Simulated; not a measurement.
**LiC: band edges against volume**

How does the volume move the gap of LiC?

Calculated with an electronic-structure code; DFT PBEsol, scalar-relativistic, plane waves, PAW.

### Step 1. Set-up

The structure is orthorhombic, space group Immm (No. 71). Conventional cell: a = 3.652 Å, b = 4.831 Å, c = 5.434 Å, α = 90.00°, β = 90.00°, γ = 90.00°. Nearest to Li lie 6 C at 2.21 to 2.40 Å. Nearest to C lie 1 C at 1.23 Å and 6 Li at 2.21 to 2.40 Å. Farther neighbours are not listed.

As a file:

```cif
data_structure
_symmetry_space_group_name_H-M 'P 1'
_symmetry_Int_Tables_number 1
_cell_length_a 4.0685
_cell_length_b 4.0685
_cell_length_c 4.0685
_cell_angle_alpha 126.665
_cell_angle_beta 107.155
_cell_angle_gamma 96.195
_cell_volume 47.94
loop_
_atom_site_label
_atom_site_type_symbol
_atom_site_fract_x
_atom_site_fract_y
_atom_site_fract_z
_atom_site_occupancy
Li1 Li 0.73600 0.23600 0.50000 1
Li2 Li 0.26400 0.76400 0.50000 1
C3 C 0.12690 0.00000 0.12690 1
C4 C 0.87310 0.00000 0.87310 1
```

### Step 2. Run at the given cell

The cell keeps its given size, so that the results do not carry the functional's error in volume. The ions relax in it.

input.yaml

```yaml
crystal:
  lattice:
    - [-1.826, 2.4156, 2.7172]
    - [1.826, -2.4156, 2.7172]
    - [1.826, 2.4156, -2.7172]
  atoms:
    - { symbol: Li, position: [0.736, 0.236, 0.5] }
    - { symbol: Li, position: [0.264, 0.764, 0.5] }
    - { symbol: C, position: [0.1269, 0.0, 0.1269] }
    - { symbol: C, position: [0.8731, 0.0, 0.8731] }
kpoints:
  mp_grid: { grid: [8, 8, 8] }
hamiltonian:
  xc: pbesol
scf:
  occupations: { method: gaussian, width: 0.02 }
output:
  forces: true
  stress: true
  eigenvalues: true
  populations: true
relax:
  adjacent_minimum: "off"
  f_tol: 0.001
  max_steps: 60
```

The run is started by

```bash
$ dft run input.yaml --threads 4 --pin off --max-ram 8192MiB --backend cpu --events-out ev --progress --plain --runs-dir out
```

Numbers of over 12 decimals in the logs are rounded to 6 here.

The log of the run:

```text
Warning: output.stress: scf.convergence.dr2_threshold = 1e-9 eV (the default of a walk held to its f_tol) is looser than the 4e-10 eV advised for a printed stress (1e-10 eV for each atom of the cell: 4). What an SCF threshold leaves in a stress goes as its square root, and in the free energy as the threshold itself, and one threshold admits the most on a small cell: [figures from the program's tests cut] Every solve  [...]
Engine: dft, aarch64-unknown-linux-gnu
Pseudopotentials: kind: paw
Pseudopotential: Li, paw, valence charge 3, recommended cutoff 420 eV (normal), Li.paw
Pseudopotential: C, paw, valence charge 4, recommended cutoff 420 eV (normal), C.paw
Functional definition: PBEsol
  exchange = pbesol_x
  correlation = pbesol_c
Crystal: 4 atoms, lattice volume = 47.941 Å³
Basis set: ecut = 420 eV, 923 PW (Γ), exchange–correlation on 60×60×60 points (8 copies of the dense FFT grid, shifted against one another)
Bands: 11, of which v1, the nominal top of the filled ones, is band 7 counted from 1 (6 counted from 0)
Symmetry: 8 space group operations
Space group: Immm (ITA 71), of the structure as read, at distance tolerance 3.6e-5 Å
k-points: 95 of 512
Non-local potential: Li, projectors of the file, l = 0: 3, l = 1: 2, l = 2: 1
Non-local potential: C, projectors of the file, l = 0: 2, l = 1: 2, l = 2: 1
PAW form: soft (Blöchl's): semilocal exchange-correlation on the pseudo side does not see the compensation charge
PAW frozen core: C, regenerated for the run's functional, and the local potential with it (the file was generated under x = pbe(κ = 0.804, μ = 0.219515), c = pbe(β = 0.066725))
PAW one-centre angular grid: Li, 110 points (default); XC on 64 Gauss nodes
PAW one-centre angular grid: C, 110 points (default); XC on 64 Gauss nodes
Initial density: superposition of atomic densities (neutral atoms: chi_scale 0, normalization atom), corrected by the library's trained network
Initial wavefunctions: pseudopotential atomic-orbital guess
Functional: x = pbesol(κ = 0.804, μ = 0.123457), c = pbesol(β = 0.046)
SCF iter   1: F=—  HF=-899.063737 eV  |F-HF|=—  |Δ(HF+E_count)|=         —  Δρ=5.72e-3  dr2=2.01e-2  ethr=1.77e-3  ⟨swp⟩=5.5  Hψ=5818  notcnv=0
preconditioner: auto → none  [insulator: Δε(μ)=3.374 eV  Ē_g=10.963 eV  σ=0.020 eV  W_gap=1.00  n_scr=12 (ndim 8)  ℏωp=17.0 eV  f_vac=0.013  D(μ)=0.00/eV (n_scr^D=0)  ε∞_Penn≈3.4]
SCF iter   2: F=—  HF=-899.058734 eV  |F-HF|=—  |Δ(HF+E_count)|=   5.00e-3  Δρ=1.39e-3  dr2=6.66e-4  ethr=1.44e-4  ⟨swp⟩=2.5  Hψ=2561  notcnv=0
SCF iter   3: F=—  HF=-899.058802 eV  |F-HF|=—  |Δ(HF+E_count)|=   6.79e-5  Δρ=5.17e-4  dr2=8.29e-5  ethr=4.76e-6  ⟨swp⟩=3.0  Hψ=2063  notcnv=0
SCF iter   4: F=—  HF=-899.058894 eV  |F-HF|=—  |Δ(HF+E_count)|=   9.27e-5  Δρ=2.14e-4  dr2=1.51e-5  ethr=5.92e-7  ⟨swp⟩=2.4  Hψ=1652  notcnv=0
SCF iter   5: F=—  HF=-899.058915 eV  |F-HF|=—  |Δ(HF+E_count)|=   2.10e-5  Δρ=4.21e-5  dr2=6.26e-7  ethr=1.08e-7  ⟨swp⟩=2.1  Hψ=1681  notcnv=0
SCF iter   6: F=-899.058917 eV  HF=-899.058917 eV  |F-HF|=9.42e-9  |Δ(HF+E_count)|=   1.19e-6  Δρ=4.66e-6  dr2=8.38e-9  ethr=7.14e-10  ⟨swp⟩=6.0  Hψ=4894  notcnv=0
SCF 1 converged in 6 iterations: F = -899.058917 eV  dr2 = 8.38e-9
  greatest PAW one-centre occupation: 1.000 electrons in one spin orbital (limit 2), on the Li atom at site 1 (counted from 0), in its partial waves of l = 0
relax step   1: F+E_penalty+E_count = -899.05891666 eV  Δ(F+E_penalty+E_count) = +0.000e0 eV  max|allowed force component| = 2.740e0 eV/Å  Δτ_max = 0.0000 Å  (6 SCF iters, dr2 threshold 1.00e-7 eV, accepted)
Initial density: handed on by an earlier stage of this run
Initial wavefunctions: those handed on with the density
iter 1 solved again at ethr=1.30e-4 eV; its pass at ethr=3.10e-3 eV (dr2=1.82e-2 eV) is discarded
SCF iter   1: F=—  HF=-899.107972 eV  |F-HF|=—  |Δ(HF+E_count)|=         —  Δρ=6.51e-3  dr2=1.97e-2  ethr=1.30e-4  ⟨swp⟩=1.5  Hψ=4818  notcnv=0
preconditioner: auto → none  [insulator: Δε(μ)=3.195 eV  Ē_g=10.830 eV  σ=0.020 eV  W_gap=1.00  n_scr=12 (ndim 8)  ℏωp=17.0 eV  f_vac=0.010  D(μ)=0.00/eV (n_scr^D=0)  ε∞_Penn≈3.5]
SCF iter   2: F=—  HF=-899.101396 eV  |F-HF|=—  |Δ(HF+E_count)|=   6.58e-3  Δρ=1.90e-3  dr2=8.80e-4  ethr=1.30e-4  ⟨swp⟩=2.1  Hψ=1794  notcnv=0
SCF iter   3: F=—  HF=-899.101239 eV  |F-HF|=—  |Δ(HF+E_count)|=   1.57e-4  Δρ=4.00e-4  dr2=2.30e-5  ethr=6.29e-6  ⟨swp⟩=2.0  Hψ=1507  notcnv=0
iter 4 did not close the SCF: its close was put off for the readings that it lacked (scf_convergence_deferred on its scf_iter line)
SCF iter   4: F=-899.101251 eV  HF=-899.101251 eV  |F-HF|=3.58e-7  |Δ(HF+E_count)|=   1.21e-5  Δρ=4.52e-5  dr2=2.95e-7  ethr=1.64e-7  ⟨swp⟩=2.3  Hψ=1473  notcnv=0
iter 5 did not close the SCF: its close was put off for the readings that it lacked (scf_convergence_deferred on its scf_iter line)
SCF iter   5: F=-899.101251 eV  HF=-899.101251 eV  |F-HF|=6.19e-9  |Δ(HF+E_count)|=   4.08e-7  Δρ=5.59e-6  dr2=1.12e-8  ethr=2.11e-9  ⟨swp⟩=2.0  Hψ=1512  notcnv=0
SCF iter   6: F=-899.101251 eV  HF=-899.101251 eV  |F-HF|=2.83e-10  |Δ(HF+E_count)|=   3.18e-9  Δρ=1.75e-6  dr2=6.66e-10  ethr=7.97e-11  ⟨swp⟩=1.0  Hψ=2852  notcnv=0
SCF 2 converged in 6 iterations: F = -899.101251 eV  dr2 = 6.66e-10
relax step   2: F+E_penalty+E_count = -899.10125141 eV  Δ(F+E_penalty+E_count) = -4.233e-2 eV  max|allowed force component| = 3.487e-1 eV/Å  Δτ_max = 0.0139 Å  (6 SCF iters, dr2 threshold 1.00e-4 eV, accepted)
SCF iter   1: F=—  HF=-899.102190 eV  |F-HF|=—  |Δ(HF+E_count)|=         —  Δρ=9.54e-4  dr2=4.40e-4  ethr=1.64e-5  ⟨swp⟩=2.0  Hψ=3417  notcnv=0
preconditioner: auto → none  [insulator: Δε(μ)=3.231 eV  Ē_g=10.867 eV  σ=0.020 eV  W_gap=1.00  n_scr=12 (ndim 8)  ℏωp=17.0 eV  f_vac=0.010  D(μ)=0.00/eV (n_scr^D=0)  ε∞_Penn≈3.4]
SCF iter   2: F=—  HF=-899.102018 eV  |F-HF|=—  |Δ(HF+E_count)|=   1.72e-4  Δρ=2.52e-4  dr2=1.50e-5  ethr=3.14e-6  ⟨swp⟩=2.3  Hψ=2231  notcnv=0
iter 3 did not close the SCF: its close was put off for the readings that it lacked (scf_convergence_deferred on its scf_iter line)
SCF iter   3: F=-899.102015 eV  HF=-899.102015 eV  |F-HF|=2.05e-7  |Δ(HF+E_count)|=   2.86e-6  Δρ=6.27e-5  dr2=5.39e-7  ethr=1.07e-7  ⟨swp⟩=2.0  Hψ=1517  notcnv=0
iter 4 did not close the SCF: its close was put off for the readings that it lacked (scf_convergence_deferred on its scf_iter line)
SCF iter   4: F=-899.102015 eV  HF=-899.102015 eV  |F-HF|=1.59e-9  |Δ(HF+E_count)|=   2.25e-7  Δρ=3.04e-6  dr2=2.15e-9  ethr=3.85e-9  ⟨swp⟩=2.2  Hψ=1370  notcnv=0
iter 5 did not close the SCF: its close was put off for the readings that it lacked (scf_convergence_deferred on its scf_iter line)
SCF iter   5: F=-899.102015 eV  HF=-899.102015 eV  |F-HF|=1.25e-10  |Δ(HF+E_count)|=   2.21e-9  Δρ=7.25e-7  dr2=2.00e-10  ethr=1.53e-11  ⟨swp⟩=2.3  Hψ=1574  notcnv=0
SCF iter   6: F=-899.102015 eV  HF=-899.102015 eV  |F-HF|=5.68e-13  |Δ(HF+E_count)|=  6.90e-11  Δρ=1.37e-7  dr2=4.04e-12  ethr=1.43e-12  ⟨swp⟩=1.0  Hψ=2850  notcnv=0
SCF 3 converged in 6 iterations: F = -899.102015 eV  dr2 = 4.04e-12
relax step   3: F+E_penalty+E_count = -899.10201498 eV  Δ(F+E_penalty+E_count) = -7.636e-4 eV  max|allowed force component| = 2.350e-2 eV/Å  Δτ_max = 0.0021 Å  (6 SCF iters, dr2 threshold 7.60e-6 eV, accepted)
[...]
relax step   4: F+E_penalty+E_count = -899.10202106 eV  Δ(F+E_penalty+E_count) = -6.079e-6 eV  max|allowed force component| = 7.300e-4 eV/Å  Δτ_max = 0.0006 Å  (6 SCF iters, dr2 threshold 3.45e-8 eV, accepted)
iter 1 solved again at ethr=4.85e-12 eV; its pass at ethr=3.10e-3 eV (dr2=6.80e-10 eV) is discarded
SCF iter   1: F=—  HF=-899.102047 eV  |F-HF|=—  |Δ(HF+E_count)|=         —  Δρ=1.34e-6  dr2=7.10e-10  ethr=4.85e-12  ⟨swp⟩=2.0  Hψ=4745  notcnv=0
iter 2 did not close the SCF: its close was put off for the readings that it lacked (scf_convergence_deferred on its scf_iter line)
SCF iter   2: F=-899.102021 eV  HF=-899.102021 eV  |F-HF|=1.54e-10  |Δ(HF+E_count)|=   2.55e-5  Δρ=8.78e-7  dr2=4.10e-10  ethr=4.85e-12  ⟨swp⟩=3.2  Hψ=2038  notcnv=0
iter 3 did not close the SCF: its close was put off for the readings that it lacked (scf_convergence_deferred on its scf_iter line)
SCF iter   3: F=-899.102021 eV  HF=-899.102021 eV  |F-HF|=2.03e-11  |Δ(HF+E_count)|=  1.90e-11  Δρ=5.19e-7  dr2=1.27e-10  ethr=2.93e-12  ⟨swp⟩=1.0  Hψ=1052  notcnv=0
iter 4 did not close the SCF: its close was put off for the readings that it lacked (scf_convergence_deferred on its scf_iter line)
SCF iter   4: F=-899.102021 eV  HF=-899.102021 eV  |F-HF|=5.46e-12  |Δ(HF+E_count)|=  1.05e-11  Δρ=2.86e-7  dr2=3.27e-11  ethr=1.00e-12  ⟨swp⟩=1.4  Hψ=1208  notcnv=0
iter 5 did not close the SCF: its close was put off for the readings that it lacked (scf_convergence_deferred on its scf_iter line)
SCF iter   5: F=-899.102021 eV  HF=-899.102021 eV  |F-HF|=3.87e-12  |Δ(HF+E_count)|=  5.91e-12  Δρ=2.30e-7  dr2=2.11e-11  ethr=1.00e-12  ⟨swp⟩=1.0  Hψ=1045  notcnv=0
SCF iter   6: F=-899.102021 eV  HF=-899.102021 eV  |F-HF|=1.59e-12  |Δ(HF+E_count)|=  6.59e-12  Δρ=1.49e-7  dr2=8.72e-12  ethr=1.00e-12  ⟨swp⟩=2.0  Hψ=2702  notcnv=0
SCF 5 converged in 6 iterations: F = -899.102021 eV  dr2 = 8.72e-12
relax step   5: F+E_penalty+E_count = -899.10202106 eV  Δ(F+E_penalty+E_count) = +2.842e-12 eV  max|allowed force component| = 7.304e-4 eV/Å  Δτ_max = 0.0000 Å  (6 SCF iters, accepted)
SCF converged after 6 iterations
Free energy (F): -899.102021 eV
Harris-Foulkes:  -899.102021 eV  (|F-HF|=1.59e-12)
Internal energy: -899.102021 eV  (E = F + TS)
E sigma→0 (E₀):  -899.102021 eV
Fermi energy:    2.545160 eV
--- Per-component energies (eV) ---
  E_band       = -195.010934
  E_kinetic    = 216.318116
  E_local      = -534.403374  (includes V_loc(G=0)·N_el)
  E_nonlocal   = -9.891253
  E_hartree    = 156.289030
  E_xc         = -114.735475
  E_vxc        = -143.573761  (∫ρ·V_xc dr)
  E_paw        = -229.210308  (= ΣΔE_a)
  E_vpaw       = -36.038801  (= ΣTr[D̂ρ^β])
  E_aug_tail   = 0.000046  (compensation charges beyond the density's cutoff)
  E_ewald      = -383.511004
  E_core_change = 0.042201  (= ΣΔE_core)
  E_smearing   = -0.000000  (= −TS)
  E_closure    = -0.000000  (closes the sum)
  Σ components = -899.102021   (vs F -899.102021, Δ=0.00e0)
--- Forces (eV/Å), atoms counted from 1 ---
  atom   1  Li     0.00000000     0.00000000    -0.00073040
  atom   2  Li    -0.00000000    -0.00000000     0.00073040
  atom   3  C     -0.00000000     0.00013933     0.00000000
  atom   4  C      0.00000000    -0.00013933    -0.00000000
  max |Σ_I F_I| component: 3.50e-18 eV/Å
--- Stress (GPa, compression-positive) ---
       -1.917578       0.000000       0.000000
        0.000000      -1.315175      -0.000000
        0.000000      -0.000000      -2.317401
  P = ⅓ Tr σ = -1.8501 GPa (-18.501 kbar)
--- Band table (eV; the first three rows and the last of 95) ---
  k-point 0: bands = [... 3 lower, -1.2877, -0.9530, 0.4892, 0.6106, 4.1646, 7.3361, 8.3658, 10.5389]
  k-point 1: bands = [... 3 lower, -1.7380, -0.5077, 0.2929, 0.4298, 4.4915, 6.8054, 8.6371, 10.3246]
  k-point 2: bands = [... 3 lower, -2.1571, -0.5018, -0.1013, 0.4352, 5.2398, 5.6043, 9.2987, 10.6175]
  k-point 94: bands = [... 3 lower, -2.9883, -1.2266, -0.2311, 0.0239, 7.8950, 8.4845, 8.5418, 10.1252]
--- Relaxed structure (5 steps of the walk, 5 accepted, 0 SCFs on fresh bases) ---
  F+E_penalty+E_count = -899.10202106 eV   max|allowed force component| = 7.304e-4 eV/Å
  atoms:
    - { symbol: Li, position: [0.738279, 0.238279, 0.5] }
    - { symbol: Li, position: [0.261721, 0.761721, 0.500000] }
    - { symbol: C, position: [0.130223, 0, 0.130223] }
    - { symbol: C, position: [0.869777, 0, 0.869777] }
--- Löwdin populations: 4 sites ---
  site symbol       q [e]
     0     Li      2.3160
     1     Li      2.3160
     2      C      4.6233
     3      C      4.6233
  spilling = 0.008677 (of n_electrons = 14.000000)
```

Elapsed: 3.6 s, on 4 threads of Arm Neoverse V2, shared host; peak memory 0.36 GiB; 13 s of CPU time.

Step by step:

```tsv
step	energy less that of the first step (eV)	largest force component (eV/Å)
1	0.0000	2.7403
2	-0.0423	0.3487
3	-0.0431	0.0235
4	-0.0431	0.0007
5	-0.0431	0.0007
```

Forces are held to the 8 operations that the run works with; a distortion that breaks them can't arise in this run.

The atoms that moved most (Å):

```tsv
atom	dx	dy	dz	length
C3	0.000	0.016	0.000	0.016
C4	0.000	-0.016	0.000	0.016
Li1	0.000	0.000	0.012	0.012
Li2	0.000	0.000	-0.012	0.012
```

This step gave:

| Property | Result |
| --- | --- |
| free energy | -899.1020 eV |
| pressure | -1.850 GPa |
| energy per atom | -224.7755 eV |
| volume per atom | 11.99 Å³ |
| VBM k | 0.25, 0.25, 0.25 |
| CBM k | 0, 0, 0 |
| gap on the ground-state mesh | 3.239 eV |
| direct gap on the ground-state mesh | 3.554 eV |

The relaxation ends 11 meV an atom lower, with a largest force component of 7.3e-4 eV/Å.

### Step 3. Another volume, V/V0 1.06

Only what the input leaves free is relaxed, among it some of the cell's degrees of freedom.

The next volume of the series.

The cell differs from the one that the last finished run ended in (a 4.068 → 4.148 Å, b 4.068 → 4.148 Å, c 4.068 → 4.148 Å).

input.yaml

```yaml
crystal:
  lattice:
    - [-1.8618130137, 2.4629767338, 2.7704919611]
    - [1.8618130137, -2.4629767338, 2.7704919611]
    - [1.8618130137, 2.4629767338, -2.7704919611]
  atoms:
    - { symbol: Li, position: [0.738279327, 0.238279327, 0.5] }
    - { symbol: Li, position: [0.261720673, 0.761720673, 0.5] }
    - { symbol: C, position: [0.1302225064, 0.0, 0.1302225064] }
    - { symbol: C, position: [0.8697774936, 0.0, 0.8697774936] }
kpoints:
  mp_grid: { grid: [8, 8, 8] }
hamiltonian:
  xc: pbesol
scf:
  occupations: { method: gaussian, width: 0.02 }
output:
  forces: true
  stress: true
  eigenvalues: true
relax:
  adjacent_minimum: "off"
  f_tol: 0.001
  max_steps: 60
  cell: { stress_tol: 0.02, fix: [volume] }
```

The log of the run:

```text
[...]
Crystal: 4 atoms, lattice volume = 50.817 Å³
Basis set: ecut = 420 eV, 999 PW (Γ), exchange–correlation on 60×60×60 points (8 copies of the dense FFT grid, shifted against one another)
Bands: 11, of which v1, the nominal top of the filled ones, is band 7 counted from 1 (6 counted from 0)
Symmetry: 8 space group operations
[...]
k-points: 95 of 512
[...]
cell:  # Å, volume = 50.8175 Å³
    - [-1.875884, 2.452914, 2.760991]
    - [1.875884, -2.452914, 2.760991]
    - [1.875884, 2.452914, -2.760991]
  atoms:
    - { symbol: Li, position: [0.737589, 0.237589, 0.500000] }
    - { symbol: Li, position: [0.262411, 0.762411, 0.500000] }
    - { symbol: C, position: [0.128467, 0, 0.128467] }
    - { symbol: C, position: [0.871533, 0, 0.871533] }
[key lines of the parts left out:]
SCF converged after 4 iterations
Free energy (F): -899.051147 eV
Fermi energy:    2.279671 eV
P = ⅓ Tr σ = -3.7074 GPa (-37.074 kbar)
```

The job ended after 6.9 s (4 threads; peak memory 0.36 GiB; 25 s of CPU time).

The steps of the relaxation:

```tsv
step	energy less that of the first step (eV)	largest force component (eV/Å)	pressure (GPa)	volume (Å³)
1	0.0000	1.5893	-5.75	50.82
2	-0.0183	0.2747	-4.09	50.82
3	-0.0189	0.0267	-3.70	50.82
4	-0.0189	0.0056	-3.72	50.82
5	-0.0189	0.0021	-3.72	50.82
6	-0.0189	0.0000	-3.72	50.82
7*	-0.0190	0.0004	-3.71	50.82
8	-0.0190	0.0001	-3.71	50.82
9*	-0.0190	0.0000	-3.71	50.82
```

Relaxation steps marked * repeat the geometry before them on a plane-wave basis chosen anew for their cell, so energy and pressure can jump there.

Forces are held to the 8 operations that the run works with; a distortion that breaks them can't arise in this run.

```tsv
conventional cell, symmetrised	before	after	change
a (Å)	3.724	3.752	+0.8 %
b (Å)	4.926	4.906	-0.4 %
c (Å)	5.541	5.522	-0.3 %
volume (Å³/atom)	12.70	12.70	-0.0 %
```

The relaxed structure:

```xyz
4
Lattice="-1.8759 2.4529 2.7610 1.8759 -2.4529 2.7610 1.8759 2.4529 -2.7610" Properties=species:S:1:pos:R:3 pbc="T T T"
Li    0.0000    2.4529    1.3120
Li    1.8759    0.0000    1.4490
C     0.0000    0.6302    0.0000
C     0.0000    4.2756    0.0000
```

The relaxation ends with a largest force component of 3.0e-5 eV/Å.

(Part 1 of 4 ends here.)

[Launcher and loader lines and one remark on files are left out of these logs.]

[Logs are printed without paths, hosts, clocks, repeated set-up lines and the standing remarks that a program may print on its own settings, such as how far it seeks lower states.]

[Hosts, paths, dates, database ids (printed as entryN), source tags and the programs' standing remarks are cut or masked in the printed files.]
